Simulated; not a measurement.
**WS2 (Tungstenite): a many-body input that goes wrong, and its mend**

What is wrong with this input for WS2 (Tungstenite)?

Program: an electronic-structure code. Level of theory: G0W0 on PBE, plane waves, PAW. Results are calculated unless marked as measured.

### Step 1. The structure

The structure is hexagonal, space group P6_3/mmc (No. 194). Conventional cell: a = 3.153 Å, b = 3.153 Å, c = 12.323 Å, α = 90.00°, β = 90.00°, γ = 120.00°. Nearest to W lie 6 S at 2.40 Å. Nearest to S lie 3 W at 2.40 Å. Farther neighbours and most contacts between anions are not listed.

The cell and positions come from the Crystallography Open Database and are kept as given unless a step says otherwise. Spin-orbit coupling is left out unless a step names it. The default PAW set here is soft_2. Its files were made with PBE.

### Step 2. First try

input.yaml

```yaml
crystal:
  lattice:
    - [3.1532, 0.0, 0.0]
    - [-1.5766, 2.7307513032, 0.0]
    - [0.0, 0.0, 12.323]
  atoms:
    - { symbol: W, position: [0.3333333333, 0.6666666667, 0.25] }
    - { symbol: W, position: [0.6666666667, 0.3333333333, 0.75] }
    - { symbol: S, position: [0.3333333333, 0.6666666667, 0.6225] }
    - { symbol: S, position: [0.6666666667, 0.3333333333, 0.1225] }
    - { symbol: S, position: [0.3333333333, 0.6666666667, 0.8775] }
    - { symbol: S, position: [0.6666666667, 0.3333333333, 0.3775] }
kpoints:
  mp_grid: { grid: [6, 6, 2] }
hamiltonian:
  xc: pbe
scf:
  occupations: { method: fixed }
gw:
  n_empty_bands: 172
  ecut_chi: 10
  qp_bands: [v2, c2]
  qp_kpoints: band_edges
  screening: { model: contour_deformation }
```

Started as:

```sh
$ dft run input.yaml --threads 2 --pin off --max-ram 92160MiB --backend cuda --events-out ev --progress --plain --runs-dir out --devices 1 --max-vram 13GiB  # rebuilt from the run's record
```

Numbers of over 12 decimals in the logs are rounded to 6 here.

Log:

```text
GPUs: using 1 of 1 available (devices: 1).
Engine: dft, x86_64-unknown-linux-gnu
Pseudopotentials: kind: paw
Pseudopotential: W, paw, valence charge 14, recommended cutoff 420 eV (normal), W.paw
Pseudopotential: S, paw, valence charge 6, recommended cutoff 420 eV (normal), S.paw
Functional definition: PBE
  parameter kappa = 0.804
  parameter beta = 0.066725
  exchange = pbe_x(kappa = kappa, mu = beta*pi^2/3)
  correlation = pbe_c(beta = beta)
device memory: the entry about to start is reckoned to put 1.1 GiB on a device that reports 58.9 GiB free (of which the cap on the GPU budget leaves the run 13.0 GiB)
GPU FFT provider: cuFFT
GPU libraries: cuBLAS 13.8.2, cuFFT 12.4.0, cuSOLVER 12.3.4
Crystal: 6 atoms, lattice volume = 106.108 Å³
Basis set: ecut = 420 eV, 2057 PW (Γ)
Bands: 32, of which v1, the nominal top of the filled ones, is band 26 counted from 1 (25 counted from 0)
Symmetry: 24 space group operations
Space group: P63/mmc (ITA 194), of the structure as read, at distance tolerance 4.7e-5 Å
k-points: 14 of 72
Non-local potential: W, projectors of the file, l = 0: 3, l = 1: 2, l = 2: 2, l = 3: 1
Non-local potential: S, projectors of the file, l = 0: 2, l = 1: 2, l = 2: 2
PAW form: soft (Blöchl's): semilocal exchange-correlation on the pseudo side does not see the compensation charge
PAW one-centre angular grid: W, 590 points (default); XC on 64 Gauss nodes
PAW one-centre angular grid: S, 110 points (default); XC on 64 Gauss nodes
Initial density: superposition of atomic densities (neutral atoms: chi_scale 0, normalization atom), corrected by the library's trained network
Initial wavefunctions: pseudopotential atomic-orbital guess
GPU buffer pool allocated for 51840 grid points (all kernels)
GPU transforms: local potential and band sums: pruned to the plane-wave sphere, on 24×24×90
Functional: x = pbe(κ = 0.804, μ = 0.219515), c = pbe(β = 0.066725)
SCF iter   1: F=—  HF=-24382.730793 eV  |F-HF|=—  |Δ(HF+E_count)|=         —  Δρ=5.24e-3  dr2=1.40e-2  ethr=1.77e-3  ⟨swp⟩=5.0  Hψ=1824  notcnv=0  defer=34
preconditioner: auto → Resta (q_TF=auto, 2.423 Å⁻¹)  ε∞=7.5  [insulator: Δε(μ)=0.973 eV  Ē_g=8.457 eV  n_scr=26 (ndim 8)  ℏωp=21.6 eV  f_vac=0.016  ε∞_Penn≈7.5]
SCF iter   2: F=—  HF=-24382.735470 eV  |F-HF|=—  |Δ(HF+E_count)|=   4.68e-3  Δρ=2.84e-3  dr2=2.39e-3  ethr=2.69e-5  ⟨swp⟩=2.1  Hψ=765  notcnv=0  defer=54
SCF iter   3: F=—  HF=-24382.739376 eV  |F-HF|=—  |Δ(HF+E_count)|=   3.91e-3  Δρ=1.10e-3  dr2=4.28e-4  ethr=4.59e-6  ⟨swp⟩=2.0  Hψ=668  notcnv=0  defer=54
SCF iter   4: F=—  HF=-24382.740069 eV  |F-HF|=—  |Δ(HF+E_count)|=   6.93e-4  Δρ=7.30e-5  dr2=8.85e-6  ethr=8.23e-7  ⟨swp⟩=2.0  Hψ=707  notcnv=0  defer=54
SCF iter   5: F=—  HF=-24382.740073 eV  |F-HF|=—  |Δ(HF+E_count)|=   3.94e-6  Δρ=1.93e-5  dr2=4.54e-7  ethr=1.70e-8  ⟨swp⟩=2.0  Hψ=653  notcnv=0  defer=7
SCF iter   6: F=-24382.740073 eV  HF=-24382.740073 eV  |F-HF|=3.11e-8  |Δ(HF+E_count)|=   2.32e-7  Δρ=5.46e-6  dr2=4.66e-8  ethr=1.92e-10  ⟨swp⟩=6.0  Hψ=1449  notcnv=0
SCF 1 converged in 6 iterations: F = -24382.740073 eV  dr2 = 4.66e-8
[...]
device memory: the entry about to start is reckoned to put 1.2 GiB (of the 1.3 GiB reckoned in all, the device holds 0.1 GiB already) on a device that reports 61.3 GiB free (of which the cap on the GPU budget leaves the run 12.9 GiB)
NSCF: frozen V_eff on 14 k-points, pencils in batches of 32, up to order 128
[...]
device memory: the entry about to start is reckoned to put 2.7 GiB on a device that reports 61.2 GiB free (of which the cap on the GPU budget leaves the run 13.0 GiB)
NSCF: frozen V_eff on 14 k-points
G₀W₀ screening: q 1/14
[... further progress lines ...]
SCF converged after 6 iterations
Free energy (F): -24382.740073 eV
Harris-Foulkes:  -24382.740073 eV  (|F-HF|=3.11e-8)
Internal energy: -24382.740073 eV  (E = F + TS)
E sigma→0 (E₀):  -24382.740073 eV
Fermi energy:    11.772355 eV
--- Per-component energies (eV) ---
  E_band       = -370.176484
  E_kinetic    = 1334.930425
  E_local      = -3493.891376  (includes V_loc(G=0)·N_el)
  E_nonlocal   = 114.816403
  E_hartree    = 1387.836124
  E_xc         = -925.296252
  E_vxc        = -831.408121  (∫ρ·V_xc dr)
  E_paw        = -19526.370332  (= ΣΔE_a)
  E_vpaw       = -270.301021  (= ΣTr[D̂ρ^β])
  E_aug_tail   = -0.000124  (compensation charges beyond the density's cutoff)
  E_ewald      = -3274.764942
  E_smearing   = -0.000000  (= −TS)
  E_closure    = 0.000000  (closes the sum)
  Σ components = -24382.740073   (vs F -24382.740073, Δ=0.00e0)
--- Band table (eV; the first three rows and the last of 14) ---
  k-point 0: bands = [... 22 lower, 9.5825, 10.2596, 10.5463, 11.7724, 14.0831, 14.0831, 14.0936, 14.0936, ... 2 higher]
  k-point 1: bands = [... 22 lower, 9.5557, 9.5557, 11.4543, 11.4543, 14.0758, 14.0758, 14.0758, 14.0758, ... 2 higher]
  k-point 2: bands = [... 22 lower, 9.4496, 10.3110, 10.5109, 10.9318, 13.3421, 13.7797, 13.9391, 14.0159, ... 2 higher]
  k-point 13: bands = [... 22 lower, 8.6637, 8.6637, 11.1204, 11.1204, 13.0734, 13.0734, 14.3557, 14.3557, ... 2 higher]
--- G₀W₀: contour deformation, 7 samples at zero and on the imaginary axis and 1 off it, 72 q-points, 172 empty bands' worth ---
  eigenvalues of the whole cell's RPA ε∞ on this k-mesh (on a slab, of 1 + 4πα/V) = 6.4238, 15.2882, 15.2882; static W/v taken at q = 0 is 0.068234
  gw.qp_kpoints: band_edges: 10 of 14 stored k-points solved, in 1 pass; an edge of the gap read off the rows below is read off those points alone
    valence top: of the k-points left out ik 6 came nearest to being solved in a further pass, in band 26 (counted from 1, as in the quasiparticle table): it holds the edge there only if its correction is more favourable than any solved in that band by at least 1.448 eV; those differ by 0.173 eV
    conduction bottom: of the k-points left out ik 4 came nearest to being solved in a further pass, in band 27 (counted from 1, as in the quasiparticle table): it holds the edge there only if its correction is more favourable than any solved in that band by at least 0.685 eV; those differ by 0.315 eV
    ik  band        ε_KS         Σx   Σc(E_QP)       V_xc       Z   E_QP_lin       E_QP  E_QP is
     0    25     10.5463   -18.2760     1.8015   -16.9847  0.7962    11.0530    11.0565  root
     0    26     11.7724   -19.4998     1.3460   -18.8127  0.8098    12.4280    12.4313  root
     0    27     14.0831   -13.7635    -3.3662   -18.4151  0.8095    15.4035    15.3685  root
     0    28     14.0831   -13.7635    -3.3662   -18.4151  0.8095    15.4035    15.3685  root
     1    25     11.4543   -19.2051     1.5770   -18.2106  0.8089    12.0337    12.0368  root
     1    26     11.4543   -19.2051     1.5770   -18.2106  0.8089    12.0337    12.0368  root
     1    27     14.0758   -13.7199    -3.3489   -18.3391  0.8091    15.3805    15.3461  root
     1    28     14.0758   -13.7199    -3.3489   -18.3391  0.8091    15.3805    15.3461  root
     2    25     10.5109   -18.8641     1.9142   -17.5097  0.7977    11.0667    11.0707  root
     2    26     10.9318   -19.1836     1.7305   -18.0464  0.8054    11.5215    11.5252  root
     2    27     13.3421   -13.3133    -3.1406   -17.4887  0.8098    14.3959    14.3770  root
     2    28     13.7797   -14.0801    -3.1475   -18.3749  0.8047    14.9552    14.9270  root
     3    25     10.8665   -19.2205     1.8362   -17.9488  0.8049    11.4277    11.4312  root
     3    26     10.8665   -19.2205     1.8362   -17.9488  0.8049    11.4277    11.4312  root
[...]
12    28     13.0733   -15.7447    -2.9418   -19.9202  0.8087    14.3337    14.3070  root
    13    25     11.1204   -18.8566     1.4822   -18.0821  0.8074    11.8235    11.8281  root
    13    26     11.1204   -18.8566     1.4822   -18.0821  0.8074    11.8235    11.8281  root
    13    27     13.0734   -15.7503    -2.9416   -19.9259  0.8086    14.3340    14.3074  root
    13    28     13.0734   -15.7503    -2.9416   -19.9259  0.8086    14.3340    14.3074  root
```

It took 9.8 s on 1 × NVIDIA H100 80GB HBM3 (shared by 6 runs) with 2 threads of AMD EPYC 7R13 (Zen 3), shared host; peak memory 1.2 GiB.

**Diagnosis.**

The run ended normally, though the input holds a fault or crude settings.

The fault: screening cutoff of 10 eV. Nearly all local fields and short-range correlation are left out.

It printed a gap of 1.29 eV, which is an artefact of the settings.

### Step 3. A better input

Now the one-shot GW correction: screening in the RPA, then the self-energy of the levels asked for.

input.yaml: that of step 2 with these lines changed.

```diff
@@ -19,4 +19,4 @@
 gw:
-  n_empty_bands: 172
-  ecut_chi: 10
+  n_empty_bands: 316
+  ecut_chi: 120
   qp_bands: [v2, c2]
```

Log:

```text
GPUs: using 1 of 1 available (devices: 1).
[...]
GPU FFT provider: cuFFT
GPU libraries: cuBLAS 13.8.2, cuFFT 12.4.0, cuSOLVER 12.3.4
Crystal: 6 atoms, lattice volume = 106.108 Å³
Basis set: ecut = 420 eV, 2057 PW (Γ)
Bands: 32, of which v1, the nominal top of the filled ones, is band 26 counted from 1 (25 counted from 0)
Symmetry: 24 space group operations
[...]
k-points: 14 of 72
[...]
GPU buffer pool allocated for 51840 grid points (all kernels)
[...]
SCF iter   1: F=—  HF=-24382.730793 eV  |F-HF|=—  |Δ(HF+E_count)|=         —  Δρ=5.24e-3  dr2=1.40e-2  ethr=1.77e-3  ⟨swp⟩=5.0  Hψ=1824  notcnv=0  defer=34
[...]
SCF iter   6: F=-24382.740073 eV  HF=-24382.740073 eV  |F-HF|=3.11e-8  |Δ(HF+E_count)|=   2.32e-7  Δρ=5.46e-6  dr2=4.66e-8  ethr=1.92e-10  ⟨swp⟩=6.0  Hψ=1449  notcnv=0
SCF 1 converged in 6 iterations: F = -24382.740073 eV  dr2 = 4.66e-8
[...]
0    25     10.5463   -18.2760     1.0484   -16.9847  0.7516    10.3023    10.3033  root
     0    26     11.7724   -19.4998     0.5300   -18.8127  0.7572    11.6151    11.6154  root
     0    27     14.0831   -13.7635    -4.2710   -18.4151  0.7581    14.4662    14.4638  root
     0    28     14.0831   -13.7635    -4.2710   -18.4151  0.7581    14.4662    14.4638  root
     1    25     11.4543   -19.2051     0.7940   -18.2106  0.7575    11.2533    11.2538  root
     1    26     11.4543   -19.2051     0.7940   -18.2106  0.7575    11.2533    11.2538  root
     1    27     14.0758   -13.7199    -4.2469   -18.3391  0.7575    14.4504    14.4481  root
     1    28     14.0758   -13.7199    -4.2469   -18.3391  0.7575    14.4504    14.4481  root
[...]
13    25     11.1204   -18.8566     0.5845   -18.0821  0.7601    10.9300    10.9304  root
    13    26     11.1204   -18.8566     0.5845   -18.0821  0.7601    10.9300    10.9304  root
    13    27     13.0734   -15.7503    -3.8683   -19.9259  0.7584    13.3820    13.3808  root
    13    28     13.0734   -15.7503    -3.8683   -19.9259  0.7584    13.3820    13.3808  root
[key lines of the parts left out:]
SCF converged after 6 iterations
Free energy (F): -24382.740073 eV
Fermi energy:    11.772355 eV
```

It took 17 s on 1 × NVIDIA H100 80GB HBM3 (shared by 6 runs) with 2 threads; peak memory 1.5 GiB.

Numbers from this step:

```yaml
bands_summed: 342
rpa_eps_infinity_on_this_mesh_eigenvalues: 5.922, 13.98, 13.98
plane_waves_in_the_screening_matrix: 317
q_points_in_the_mesh: 72
g0w0_gap_on_the_mesh: 1.349 eV
k_of_the_valence_top: 0, 0, 0
k_of_the_conduction_bottom: 0.1667, 0.1667, 0
starting_gap_on_the_mesh: 0.9775 eV
z_at_the_valence_top: 0.7572
z_at_the_conduction_bottom: 0.7683
least_direct_g0w0_gap_on_the_computed_points: 2.318 eV
```

The gap on the mesh goes from 0.98 eV to 1.35 eV, a correction of +0.37 eV. Between the two edge states, bare exchange in place of the xc potential would open the gap by 4.62 eV, and correlation takes back 4.25 eV.

### Step 4. Outcome

```
first try  : converged after 9.8 s
better run : G0W0 gap on the mesh 1.35 eV (6×6×2 mesh, 316 empty bands, screening to 120 eV)
```

**Reading.** The second run differs in: empty bands and screening cutoff (eV). Bands and cutoff are finite, so the gap is not at the basis limit. The miss can reach some tenths of an eV and take either sign; the mesh is an error of its own. The 6×6×2 mesh is coarse for this cell (its supercell is 19 Å along the shortest edge). The RPA ε∞ on it, from the PBE start, is 5.92 and 13.98; such meshes misread the long-range screening, most where the gap is narrow. The many-body steps are scalar-relativistic: spin-orbit coupling is not in them.

[Paths, hosts, dates, memory and timing lines, banners, echoed tables and standing remarks are left out of the program output.]

[Logs are printed without paths, hosts, clocks, repeated set-up lines and the standing remarks that a program may print on its own settings, such as how far it seeks lower states.]

[Runs of the session that timed out or met a known fault of the program may be left out.]

[Cells called generated may have been cut or substituted from an entry of the Crystallography Open Database or the Materials Project.]

[Hosts, paths, dates, database ids (printed as entryN), source tags and the programs' standing remarks are cut or masked in the printed files.]
